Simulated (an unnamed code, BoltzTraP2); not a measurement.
# Carriers in ZnCdSeS

Wanted: the gap, valleys, effective masses and constant-relaxation-time transport of ZnCdSeS.

Program: the unnamed code. Level of theory: DFT PBEsol, scalar-relativistic, plane waves, PAW. Results are calculated unless marked as measured.

Most raw output is cut from this account.

## (1) Set-up

The structure is trigonal, space group P3m1 (No. 156). Conventional cell: a = 4.108 Å, b = 4.108 Å, c = 6.828 Å, α = 90.00°, β = 90.00°, γ = 120.00°. Nearest to Zn lie 3 S at 2.46 Å and 1 Se at 2.49 Å. Nearest to Cd lie 1 S at 2.56 Å and 3 Se at 2.62 Å. Nearest to Se lie 1 Zn at 2.49 Å and 3 Cd at 2.62 Å. Nearest to S lie 3 Zn at 2.46 Å and 1 Cd at 2.56 Å. Farther neighbours and most contacts between anions are not listed.

## (2) A first look on a coarse mesh

A coarse mesh with broad smearing shows cheaply whether there is a gap and how far the cell is from rest. The later settings follow from it.

Input file input.yaml:

```yaml
crystal:
  lattice:
    - [4.107523, 0.0, 0.0]
    - [-2.053761, 3.557219, 0.0]
    - [0.0, 0.0, 6.827649]
  atoms:
    - { symbol: Zn, position: [0.333333, 0.666667, 0.989503] }
    - { symbol: Cd, position: [0.0, 0.0, 0.51697] }
    - { symbol: Se, position: [0.333333, 0.666667, 0.353565] }
    - { symbol: S, position: [0.0, 0.0, 0.891962] }
kpoints:
  mp_grid: { grid: [6, 6, 4] }
hamiltonian:
  xc: pbesol
scf:
  occupations: { method: gaussian, width: 0.1 }
output:
  forces: true
  stress: true
  eigenvalues: true
```

The run is started by

```console
$ dft run input.yaml --threads 2 --pin off --max-ram 5120MiB --backend cpu --events-out ev --progress --plain --runs-dir out
```

Elapsed: 1.9 s, on 2 threads of Intel Xeon 6975P-C (Granite Rapids), shared host; peak memory 0.45 GiB.

Numbers from this step:

```
free energy                         : -17776.4543 eV
pressure                            : -3.343 GPa
energy per atom                     : -4444.1136 eV
volume per atom                     : 24.94 Å³
VBM k                               : 0, 0, 0
CBM k                               : 0, 0, 0
gap on the ground-state mesh        : 0.4713 eV
direct gap on the ground-state mesh : 0.4713 eV
```

Force by atom:

```
atom  x (eV/Å)  y (eV/Å)  z (eV/Å)    size
 Zn1    0.0000    0.0000    0.0624  0.0624
 Cd2    0.0000    0.0000   -0.0474  0.0474
 Se3    0.0000    0.0000    0.0391  0.0391
  S4    0.0000    0.0000   -0.0541  0.0541
```

The cell starts stretched (-3.3 GPa), and the mesh shows a gap of 0.47 eV.

## (3) Relaxing the structure

Gaps and masses hang on the geometry, which is therefore relaxed at this level first.

input.yaml, the sections that differ from step 2:

```yaml
kpoints:
  mp_grid: { grid: [12, 12, 6] }
scf:
  occupations: { method: gaussian, width: 0.02 }
output:
  forces: true
  stress: true
  eigenvalues: true
  write_density: true
  write_potential: true
  elf: true
  volumetric_format: npy
relax:
  adjacent_minimum: "off"
  f_tol: 0.005
  max_steps: 80
  cell: { stress_tol: 0.05 }
# crystal, hamiltonian: as in step 2
```

It took 45 s on 2 threads; peak memory 0.65 GiB; 89 s of CPU time.

The steps of the relaxation:

```
step  energy less that of the first step (eV)  largest force component (eV/Å)  pressure (GPa)  volume (Å³)
   1                                   0.0000                          0.0597           -3.34        99.76
   2                                  -0.0609                          0.2583            0.02        94.06
   3                                  -0.0679                          0.0478            0.02        93.63
   4                                  -0.0682                          0.0085           -0.01        93.67
   5                                  -0.0682                          0.0033            0.00        93.65
  6*                                  -0.0668                          0.0033            0.00        93.65
```

Relaxation steps marked * repeat the geometry before them on a plane-wave basis chosen anew for their cell, so energy and pressure can jump there.

The run keeps the 6 symmetry operations that it works with, so distortions that break them were not tested.

```
conventional cell, symmetrised  before  after  change
                         a (Å)   4.108  4.011  -2.4 %
                         b (Å)   4.108  4.011  -2.4 %
                         c (Å)   6.828  6.722  -1.5 %
              volume (Å³/atom)   24.94  23.41  -6.1 %
```

The atoms that moved most (Å, as changes of fractional coordinates times the final cell):

```
atom     dx     dy      dz  length
 Cd2  0.000  0.000   0.014   0.014
 Se3  0.000  0.000  -0.013   0.013
```

The relaxed structure:

```cif
data_structure
_symmetry_space_group_name_H-M 'P 1'
_symmetry_Int_Tables_number 1
_cell_length_a 4.0109
_cell_length_b 4.0109
_cell_length_c 6.7222
_cell_angle_alpha 90.000
_cell_angle_beta 90.000
_cell_angle_gamma 120.000
_cell_volume 93.65
loop_
_atom_site_label
_atom_site_type_symbol
_atom_site_fract_x
_atom_site_fract_y
_atom_site_fract_z
_atom_site_occupancy
Zn1 Zn 0.33333 0.66667 0.98936 1
Cd2 Cd 0.00000 0.00000 0.51901 1
Se3 Se 0.33333 0.66667 0.35169 1
S4 S 0.00000 0.00000 0.89193 1
```

Numbers from this step:

- free energy: -17776.5258 eV
- pressure: 6.04e-4 GPa
- energy per atom: -4444.1315 eV
- volume per atom: 23.41 Å³
- gap on the ground-state mesh: 0.5930 eV
- direct gap on the ground-state mesh: 0.5930 eV

Electrostatic potential energy in the ac plane at fractional y = 0.667, with atoms of Zn and Se within 0.2 Å of it. With pseudopotentials it is smooth inside the atoms' cores, unlike the true potential.

Ten even steps from '0' (-29 eV) to '9' (12 eV), each cell a mean:
```
87200002789999
98410014899999
99753357899989
99887788999999
99999999999999
99999999999999
99999999999999
99999999999999
99999999999889
99999999998888
99988889998888
99865568998888
98544445899888
97456654799999
96467764699999
97457754799999
98545545899999
99764467999999
99887788999999
99887778999999
99742247999999
98410014899999
97200002799999
```
Columns run along a (4.0 Å; values clipped at the 3rd and 97th percentile), rows up along c (6.7 Å). Atoms in or near the plane, at fractional coordinates: Zn at (0.33, 0.99), Se at (0.33, 0.35).

Valence density in the ac plane at fractional y = 0.667, with atoms of Zn and Se within 0.2 Å of it. It is the smooth field of the valence electrons, not physical close to the nuclei.

Ten steps, logarithmic in the rise over the least value, from '_' (0 e/Å³) to '@' (33 e/Å³), each cell a mean:
```
....--**@@@@**--............
....::==****==::............
____....::::....____........
________....__________....__
____________________________
____________________________
____________________________
____________________________
____________________________
____________________________
______........________....__
__....::::::::....____....__
....::--++++--::....________
....--**%%%%**--....________
..::==##@@@@##==::..________
....--**%%%%**--....________
__..::==++++==::..__________
____..::::::::..____________
____....::::....____________
____............____________
____..::----::..____________
__..::==####==::..__________
__..--**@@@@**--..__________
```
Columns run along a (4.0 Å), rows up along c (6.7 Å). Atoms in or near the plane, at fractional coordinates: Zn at (0.33, 0.99), Se at (0.33, 0.35).

ELF in the ac plane at fractional y = 0.667, with atoms of Zn and Se within 0.2 Å of it. It is the smooth field of the valence electrons, not physical close to the nuclei.

Ten even steps from '0' (0.00) to '9' (0.81), each cell a mean:
```
42100001247887
52110011258888
63221122368888
53212212357777
42111111245665
21000000123443
10000000011221
10000000011111
11111111111221
12344443212222
23677776322222
36888888632222
58997799852112
69974479963113
79961169973113
79973379973113
68998899862002
47999999741001
24778877420000
12333333210000
11221122111111
22200002223333
32100001235665
```
Columns run along a (4.0 Å), rows up along c (6.7 Å). Atoms in or near the plane, at fractional coordinates: Zn at (0.33, 0.99), Se at (0.33, 0.35).

## (4) Tighter thresholds

The runs that follow take small differences, which need a base closer to rest than an ordinary relaxation gives.

Input file input.yaml:

```yaml
crystal:
  lattice:
    - [4.010871083, -2.819e-07, 0.0]
    - [-2.0054352974, 3.4735163901, 0.0]
    - [0.0, 0.0, 6.7221720113]
  atoms:
    - { symbol: Zn, position: [0.3333333333, 0.6666666667, 0.9893637334] }
    - { symbol: Cd, position: [0.0, 0.0, 0.5190095205] }
    - { symbol: Se, position: [0.3333333333, 0.6666666667, 0.3516925404] }
    - { symbol: S, position: [0.0, 0.0, 0.8919342056] }
kpoints:
  mp_grid: { grid: [12, 12, 6] }
hamiltonian:
  xc: pbesol
scf:
  occupations: { method: fixed }
output:
  forces: true
  stress: true
  eigenvalues: true
relax:
  adjacent_minimum: "off"
  f_tol: 0.001
  max_steps: 60
  cell: { stress_tol: 0.01 }
```

Elapsed: 26 s, on 2 threads; peak memory 0.61 GiB.

Little changed from the start: no atom moved by 0.005 Å and no cell edge by 0.1 %.

This step gave:

```
pressure                            : 4.92e-4 GPa
gap on the ground-state mesh        : 0.5936 eV
direct gap on the ground-state mesh : 0.5936 eV
```

## (5) Bands over the whole zone

Transport needs the bands over the whole zone. They are solved at fixed density on 18×18×10 points, with empty bands.

Input file input.yaml:

```yaml
crystal:
  lattice:
    - [4.0108638717, -2.819e-07, 0.0]
    - [-2.0054316917, 3.473510145, 0.0]
    - [0.0, 0.0, 6.7222779546]
  atoms:
    - { symbol: Zn, position: [0.3333333333, 0.6666666667, 0.989420726] }
    - { symbol: Cd, position: [0.0, 0.0, 0.5190145799] }
    - { symbol: Se, position: [0.3333333333, 0.6666666667, 0.3516685975] }
    - { symbol: S, position: [0.0, 0.0, 0.8918960966] }
kpoints:
  mp_grid: { grid: [12, 12, 6] }
  band_path:
    path:
      - [[0.0, 0.0, 0.0], [0.5, 0.0, 0.0], [0.33333333, 0.33333333, 0.0], [0.0, 0.0, 0.0], [0.0, 0.0, 0.5], [0.5, 0.0, 0.5], [0.33333333, 0.33333333, 0.5], [0.0, 0.0, 0.5]]
      - [[0.5, 0.0, 0.5], [0.5, 0.0, 0.0]]
      - [[0.33333333, 0.33333333, 0.5], [0.33333333, 0.33333333, 0.0]]
    npoints: 8
hamiltonian:
  xc: pbesol
scf:
  occupations: { method: gaussian, width: 0.01 }
  n_extra_bands: 10
output:
  eigenvalues: true
  boltztrap: { nscf_kmesh: [18, 18, 10] }
checkpoint:
  read: start.run
  write: ck
  compress: false
  write_wavefunctions: false
  write_every: 100000
```

Run time: 22 s. Hardware: 2 threads; peak memory 0.83 GiB; 44 s of CPU time.

Electronic bands along the path, in eV, zero at the Fermi level of the run; v1 is the highest filled band, c1 the lowest empty one:

```
    point     v4     v3     v2     v1    c1    c2    c3    c4
        Γ  -1.82  -0.94  -0.30  -0.30  0.30  2.15  5.21  5.21
  halfway  -2.65  -2.43  -1.31  -0.75  2.09  3.19  4.62  5.47
        M  -3.76  -2.94  -2.32  -1.17  2.41  3.10  4.06  5.86
  halfway  -3.83  -3.29  -2.43  -1.84  3.35  3.50  4.12  5.83
        K  -4.30  -3.04  -2.71  -2.42  3.21  4.27  4.58  6.21
  halfway  -3.14  -2.63  -1.47  -1.14  2.56  3.85  4.48  4.82
        Γ  -1.82  -0.94  -0.30  -0.30  0.30  2.15  5.21  5.21
  halfway  -1.76  -1.76  -0.37  -0.37  1.16  2.35  4.94  5.27
        A  -1.70  -1.70  -0.46  -0.46  1.58  2.71  4.56  5.35
  halfway  -2.58  -2.25  -1.98  -1.02  2.58  3.18  4.16  5.23
        L  -2.72  -2.39  -2.19  -1.51  2.11  2.46  3.74  4.83
  halfway  -3.39  -2.52  -2.15  -1.89  2.75  2.92  4.21  5.30
        H  -3.92  -2.98  -2.10  -1.91  3.16  3.25  4.62  5.13
  halfway  -2.65  -2.50  -1.99  -1.49  2.93  3.48  4.20  5.22
        A  -1.70  -1.70  -0.46  -0.46  1.58  2.71  4.56  5.35
jump to L  -2.72  -2.39  -2.19  -1.51  2.11  2.46  3.74  4.83
  halfway  -3.21  -2.84  -2.06  -1.33  2.08  2.86  4.18  5.15
        M  -3.76  -2.94  -2.32  -1.17  2.41  3.10  4.06  5.86
jump to H  -3.92  -2.98  -2.10  -1.91  3.16  3.25  4.62  5.13
  halfway  -4.14  -2.67  -2.55  -2.31  3.74  3.82  3.83  5.36
        K  -4.30  -3.04  -2.71  -2.42  3.21  4.27  4.58  6.21
```

The path shows a direct gap of 0.59 eV (valence top at Γ, conduction bottom at Γ).

## (6) Effective masses

Central differences along 13 directions give the curvature at each extremum. Two step lengths are used, which the caption names.

input.yaml, the sections that differ from step 5:

```yaml
kpoints:
  mp_grid: { grid: [12, 12, 6] }
output:
  eigenvalues: true
  eigenstates:
    kpoints:
      - [0.0, 0.0, 0.0]
      - [0.00510679, -0.002553395, 0.0]
      - [0.0, 0.00442261, 0.0]
      - [0.0, 0.0, 0.00855907]
      - [0.003611046, 0.001321735, 0.0]
      - [0.003611046, -0.004932781, 0.0]
      - [0.003611046, -0.001805523, 0.006052177]
      - [0.003611046, -0.001805523, -0.006052177]
      [... 98 more points cut here ...]
# crystal, hamiltonian, scf, checkpoint: as in step 5
```

It took 11 s on 2 threads; peak memory 0.59 GiB.

This step gave:

- gap: 0.5936 eV
- least direct gap at the extrema: 0.5936 eV

Principal masses from central differences at 0.008 and 0.03 1/Å; none where several bands meet, where no mass tensor could be fitted or where the gap at the point is too small for a parabola. Band extrema:

```
      band  point  k1  k2  k3  valleys in the zone  degeneracy  E - E_VBM (eV)  direct gap there (eV)  m1 (m_e)  m2 (m_e)  m3 (m_e)  DOS mass of one valley (m_e)  conductivity mass (m_e)  non-parabolicity (1/eV)
conduction      Γ   0   0   0                    1           1          0.5936                 0.5936     0.091     0.091     0.109                        0.0967                   0.0963                      1.3
   valence      Γ   0   0   0                    1           2               0                 0.5936         -         -         -                             -                        -                        -
```

Cartesian directions of the cell. Directional masses, by row:

```
      band  point  branch from the edge  offset from the edge (eV)  m along 100 (m_e)  m along 010 (m_e)  m along 001 (m_e)  m along 110 (m_e)  m along 101 (m_e)  m along 011 (m_e)  m along 111 (m_e)
conduction      Γ                     1                          0              0.091              0.091              0.109              0.091             0.0993             0.0993             0.0963
   valence      Γ                     1                          0               1.33               1.34               2.26               1.34               1.68                1.7               1.53
   valence      Γ                     2                          0             0.0895             0.0895               2.26             0.0895              0.172              0.172              0.132
```

The band alignment (eV, zero at the valence-band maximum):

```
              energy (eV)
conduction Γ         0.59
   valence Γ         0.00
   valence Γ         0.00
```

The refined gap is 0.594 eV, within a few meV of the value on the ground-state mesh.

(Continued in part 2 of 3.)

[Launcher and loader lines and one remark on files are left out of these logs.]

[Logs are printed without paths, hosts, clocks, repeated set-up lines and the standing remarks that a program may print on its own settings, such as how far it seeks lower states.]

[Hosts, paths, dates, database ids (printed as entryN), source tags and the programs' standing remarks are cut or masked in the printed files.]
